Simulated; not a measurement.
# A scaling study of G0W0 on RbHO (Cmc2_1), part 2 of 2

Aim: time one G0W0 calculation on RbHO (Cmc2_1) in larger cells, without symmetry and on fewer threads.

G0W0 on LDA, plane waves, PAW. Known limits of the many-body steps: not at the basis limit; no spin-orbit coupling; coarse k mesh.

So far. Step 6 (4 threads, 4×4×2 mesh): Against the run with 4×4×2 mesh, 98 empty bands, screening to 60 eV, the gap moves by +0.000 eV. Step 7 (12 atoms (1×1×2 cells), 4×4×1 mesh): The gap on the mesh goes from 3.32 eV to 5.54 eV, a correction of +2.22 eV. Between the two edge states, bare exchange in place of the xc potential would open the gap by 10.23 eV, and correlation takes back 8.02 eV.

### Step 8. 24 atoms (2×1×2 cells), 2×4×1 mesh

The input, input.yaml:

```yaml
crystal:
  lattice:
    - [4.1177926, -10.78808962, 0.0]
    - [2.0588963, 5.39404481, 0.0]
    - [0.0, 0.0, 8.40537466]
  atoms:
    - { symbol: Rb, position: [0.3187812484, 0.3624375033, 0.1333944757] }
    - { symbol: Rb, position: [0.1812187516, 0.6375624967, 0.3833944757] }
    - { symbol: H, position: [0.4850665103, 0.0298669794, 0.200587635] }
    - { symbol: H, position: [0.0149334897, 0.9701330206, 0.450587635] }
    - { symbol: O, position: [0.453641947, 0.092716106, 0.1137138943] }
    - { symbol: O, position: [0.046358053, 0.907283894, 0.3637138943] }
    - { symbol: Rb, position: [0.3187812484, 0.3624375033, 0.6333944757] }
    - { symbol: Rb, position: [0.1812187516, 0.6375624967, 0.8833944757] }
    - { symbol: H, position: [0.4850665103, 0.0298669794, 0.700587635] }
    - { symbol: H, position: [0.0149334897, 0.9701330206, 0.950587635] }
    - { symbol: O, position: [0.453641947, 0.092716106, 0.6137138943] }
    - { symbol: O, position: [0.046358053, 0.907283894, 0.8637138943] }
    - { symbol: Rb, position: [0.8187812484, 0.3624375033, 0.1333944757] }
    - { symbol: Rb, position: [0.6812187516, 0.6375624967, 0.3833944757] }
    - { symbol: H, position: [0.9850665103, 0.0298669794, 0.200587635] }
    - { symbol: H, position: [0.5149334897, 0.9701330206, 0.450587635] }
    - { symbol: O, position: [0.953641947, 0.092716106, 0.1137138943] }
    - { symbol: O, position: [0.546358053, 0.907283894, 0.3637138943] }
    - { symbol: Rb, position: [0.8187812484, 0.3624375033, 0.6333944757] }
    - { symbol: Rb, position: [0.6812187516, 0.6375624967, 0.8833944757] }
    - { symbol: H, position: [0.9850665103, 0.0298669794, 0.700587635] }
    - { symbol: H, position: [0.5149334897, 0.9701330206, 0.950587635] }
    - { symbol: O, position: [0.953641947, 0.092716106, 0.6137138943] }
    - { symbol: O, position: [0.546358053, 0.907283894, 0.8637138943] }
kpoints:
  mp_grid: { grid: [2, 4, 1] }
hamiltonian:
  xc: lda
scf:
  occupations: { method: fixed }
gw:
  n_empty_bands: 392
  ecut_chi: 60.0
  qp_bands: [v1, c1]
  qp_kpoints: band_edges
  screening: { model: contour_deformation }
```

Command:

```
$ dft run input.yaml --threads 8 --pin off --max-ram 36864MiB --backend cpu --events-out ev --progress --plain --runs-dir out
```

Numbers of over 12 decimals in the logs are rounded to 6 here.

The program printed:

```text
[...]
Crystal: 24 atoms, lattice volume = 373.393 Å³
Basis set: ecut = 420 eV, 7297 PW (Γ)
Bands: 88, of which v1, the nominal top of the filled ones, is band 64 counted from 1 (63 counted from 0)
Symmetry: 8 space group operations
[...]
k-points: 6 of 8
[...]
3    64      3.3947   -24.5035     4.5402   -18.9854  0.7613     2.3997     2.4169  root
     3    65      8.2977    -7.3632    -3.2357   -12.0080  0.8424     9.7291     9.7067  root
     4    64      3.6610   -25.2107     4.6697   -19.5881  0.7600     2.6923     2.7081  root
     4    65      7.7115    -6.6743    -3.2915   -11.3047  0.8489     9.0689     9.0504  root
     5    64      3.3420   -24.3082     4.5665   -18.7430  0.7599     2.3251     2.3434  root
     5    65      9.0117    -6.4736    -3.3260   -11.2574  0.8405    10.4962    10.4693  root
[key lines of the parts left out:]
SCF converged after 7 iterations
Free energy (F): -29945.562253 eV
Fermi energy:    3.665986 eV
```

Run time: 84 s. Hardware: 8 threads of Arm Neoverse V1, shared host; peak memory 6.7 GiB; 10 min of CPU time.

This step gave:

```
bands summed                                 : 456
RPA ε∞ on this mesh (eigenvalues)            : 2.606, 2.650, 2.659
plane waves in the screening matrix          : 401
G0W0 gap on the mesh                         : 5.536 eV
k of the valence top                         : 0, 0, 0
k of the conduction bottom                   : 0, 0, 0
starting gap on the mesh                     : 3.320 eV
least direct G0W0 gap on the computed points : 5.536 eV
```

The gap on the mesh goes from 3.32 eV to 5.54 eV, a correction of +2.22 eV. Between the two edge states, bare exchange in place of the xc potential would open the gap by 10.23 eV, and correlation takes back 8.02 eV.

### Step 9. 48 atoms (2×2×2 cells), 2×2×1 mesh

The input, input.yaml:

```yaml
crystal:
  lattice:
    - [4.1177926, -10.78808962, 0.0]
    - [4.1177926, 10.78808962, 0.0]
    - [0.0, 0.0, 8.40537466]
  atoms:
    - { symbol: Rb, position: [0.3187812484, 0.1812187516, 0.1333944757] }
    - { symbol: Rb, position: [0.1812187516, 0.3187812484, 0.3833944757] }
    - { symbol: H, position: [0.4850665103, 0.0149334897, 0.200587635] }
    - { symbol: H, position: [0.0149334897, 0.4850665103, 0.450587635] }
    - { symbol: O, position: [0.453641947, 0.046358053, 0.1137138943] }
    - { symbol: O, position: [0.046358053, 0.453641947, 0.3637138943] }
    - { symbol: Rb, position: [0.3187812484, 0.1812187516, 0.6333944757] }
    - { symbol: Rb, position: [0.1812187516, 0.3187812484, 0.8833944757] }
    - { symbol: H, position: [0.4850665103, 0.0149334897, 0.700587635] }
    - { symbol: H, position: [0.0149334897, 0.4850665103, 0.950587635] }
    - { symbol: O, position: [0.453641947, 0.046358053, 0.6137138943] }
    - { symbol: O, position: [0.046358053, 0.453641947, 0.8637138943] }
    - { symbol: Rb, position: [0.3187812484, 0.6812187516, 0.1333944757] }
    - { symbol: Rb, position: [0.1812187516, 0.8187812484, 0.3833944757] }
    - { symbol: H, position: [0.4850665103, 0.5149334897, 0.200587635] }
    - { symbol: H, position: [0.0149334897, 0.9850665103, 0.450587635] }
    - { symbol: O, position: [0.453641947, 0.546358053, 0.1137138943] }
    - { symbol: O, position: [0.046358053, 0.953641947, 0.3637138943] }
    - { symbol: Rb, position: [0.3187812484, 0.6812187516, 0.6333944757] }
    - { symbol: Rb, position: [0.1812187516, 0.8187812484, 0.8833944757] }
    - { symbol: H, position: [0.4850665103, 0.5149334897, 0.700587635] }
    - { symbol: H, position: [0.0149334897, 0.9850665103, 0.950587635] }
    - { symbol: O, position: [0.453641947, 0.546358053, 0.6137138943] }
    - { symbol: O, position: [0.046358053, 0.953641947, 0.8637138943] }
    - { symbol: Rb, position: [0.8187812484, 0.1812187516, 0.1333944757] }
    - { symbol: Rb, position: [0.6812187516, 0.3187812484, 0.3833944757] }
    - { symbol: H, position: [0.9850665103, 0.0149334897, 0.200587635] }
    - { symbol: H, position: [0.5149334897, 0.4850665103, 0.450587635] }
    - { symbol: O, position: [0.953641947, 0.046358053, 0.1137138943] }
    - { symbol: O, position: [0.546358053, 0.453641947, 0.3637138943] }
    - { symbol: Rb, position: [0.8187812484, 0.1812187516, 0.6333944757] }
    - { symbol: Rb, position: [0.6812187516, 0.3187812484, 0.8833944757] }
    - { symbol: H, position: [0.9850665103, 0.0149334897, 0.700587635] }
    - { symbol: H, position: [0.5149334897, 0.4850665103, 0.950587635] }
    - { symbol: O, position: [0.953641947, 0.046358053, 0.6137138943] }
    - { symbol: O, position: [0.546358053, 0.453641947, 0.8637138943] }
    - { symbol: Rb, position: [0.8187812484, 0.6812187516, 0.1333944757] }
    - { symbol: Rb, position: [0.6812187516, 0.8187812484, 0.3833944757] }
    - { symbol: H, position: [0.9850665103, 0.5149334897, 0.200587635] }
    - { symbol: H, position: [0.5149334897, 0.9850665103, 0.450587635] }
    - { symbol: O, position: [0.953641947, 0.546358053, 0.1137138943] }
    - { symbol: O, position: [0.546358053, 0.953641947, 0.3637138943] }
    - { symbol: Rb, position: [0.8187812484, 0.6812187516, 0.6333944757] }
    - { symbol: Rb, position: [0.6812187516, 0.8187812484, 0.8833944757] }
    - { symbol: H, position: [0.9850665103, 0.5149334897, 0.700587635] }
    - { symbol: H, position: [0.5149334897, 0.9850665103, 0.950587635] }
    - { symbol: O, position: [0.953641947, 0.546358053, 0.6137138943] }
    - { symbol: O, position: [0.546358053, 0.953641947, 0.8637138943] }
kpoints:
  mp_grid: { grid: [2, 2, 1] }
hamiltonian:
  xc: lda
scf:
  occupations: { method: fixed }
gw:
  n_empty_bands: 784
  ecut_chi: 60.0
  qp_bands: [v1, c1]
  qp_kpoints: band_edges
  screening: { model: contour_deformation }
```

The program printed:

```text
[...]
Crystal: 48 atoms, lattice volume = 746.786 Å³
Basis set: ecut = 420 eV, 14609 PW (Γ)
Bands: 176, of which v1, the nominal top of the filled ones, is band 128 counted from 1 (127 counted from 0)
Symmetry: 32 space group operations
[...]
k-points: 3 of 4
[...]
0   128      3.6660   -25.2016     4.6596   -19.5886  0.7603     2.6969     2.7127  root
     0   129      6.9863    -5.8860    -3.3579   -10.5065  0.8563     8.2638     8.2489  root
     1   128      3.3948   -24.5034     4.5402   -18.9854  0.7613     2.3998     2.4170  root
     1   129      8.2977    -7.3632    -3.2357   -12.0080  0.8424     9.7291     9.7067  root
     2   128      3.6610   -25.2106     4.6697   -19.5881  0.7600     2.6923     2.7082  root
     2   129      7.7115    -6.6744    -3.2915   -11.3047  0.8489     9.0689     9.0504  root
[key lines of the parts left out:]
SCF converged after 7 iterations
Free energy (F): -59891.124506 eV
Fermi energy:    3.666027 eV
```

Run time: 2.9 min. Hardware: 8 threads; peak memory 9.2 GiB; 21 min of CPU time.

This step gave:

* bands summed: 912
* RPA ε∞ on this mesh (eigenvalues): 2.606, 2.650, 2.659
* plane waves in the screening matrix: 791
* G0W0 gap on the mesh: 5.536 eV
* k of the valence top: 0, 0, 0
* k of the conduction bottom: 0, 0, 0
* starting gap on the mesh: 3.320 eV
* least direct G0W0 gap on the computed points: 5.536 eV

The gap on the mesh goes from 3.32 eV to 5.54 eV, a correction of +2.22 eV. Between the two edge states, bare exchange in place of the xc potential would open the gap by 10.23 eV, and correlation takes back 8.02 eV.

### Step 10. The runs together

A supercell on the folded mesh samples the same points as the primitive cell, so the gap should stay. Times are wall times on shared hardware, named with each run.

```tsv
run	mesh	irreducible k	bands	screening plane waves	threads	gap (eV)	time	CPU time	host memory (GiB)
6 atoms (1×1×1 cells)	4×4×2	14	114	105	8	5.536	9.8 s	62 s	0.92
no symmetry	4×4×2	20	114	105	8	5.536	15 s	1.7 min	0.94
1 thread	4×4×2	14	114	105	1	5.536	52 s	53 s	0.49
2 threads	4×4×2	14	114	105	2	5.536	27 s	53 s	0.55
4 threads	4×4×2	14	114	105	4	5.536	15 s	55 s	0.68
12 atoms (1×1×2 cells)	4×4×1	7	228	207	8	5.536	18 s	2.2 min	2.3
24 atoms (2×1×2 cells)	2×4×1	6	456	401	8	5.536	84 s	10 min	6.7
48 atoms (2×2×2 cells)	2×2×1	3	912	791	8	5.536	2.9 min	21 min	9.2
```

### Step 11. Summary of results

| Item | Value |
| --- | --- |
| 6 atoms (1×1×1 cells) | 9.8 s, gap 5.54 eV |
| no symmetry | 15 s, gap 5.54 eV |
| 1 thread | 52 s, gap 5.54 eV |
| 2 threads | 27 s, gap 5.54 eV |
| 4 threads | 15 s, gap 5.54 eV |
| 12 atoms (1×1×2 cells) | 18 s, gap 5.54 eV |
| 24 atoms (2×1×2 cells) | 84 s, gap 5.54 eV |
| 48 atoms (2×2×2 cells) | 2.9 min, gap 5.54 eV |

**Reading.** From 6 to 48 atoms the gap stays within 0.000 eV, while the time grows 18-fold. Over the last step it grows as about the power 1.0 of the size; fewer k points offset part of the fourth-power cost of the screening. Without symmetry the mesh holds 20 points in place of 14, the time changes by less than twofold and the gap changes by +0.000 eV. Going from 1 to 8 threads speeds the run 5.4-fold, an efficiency of about 67 %. The host was shared, so single times are good to a factor of about two.

[Paths, hosts, dates, memory and timing lines, banners, echoed tables and standing remarks are left out of the program output.]

[Logs are printed without paths, hosts, clocks, repeated set-up lines and the standing remarks that a program may print on its own settings, such as how far it seeks lower states.]

[Runs of the session that timed out or met a known fault of the program may be left out.]

[Cells called generated may have been cut or substituted from an entry of the Crystallography Open Database or the Materials Project.]

[Hosts, paths, dates, database ids (printed as entryN), source tags and the programs' standing remarks are cut or masked in the printed files.]
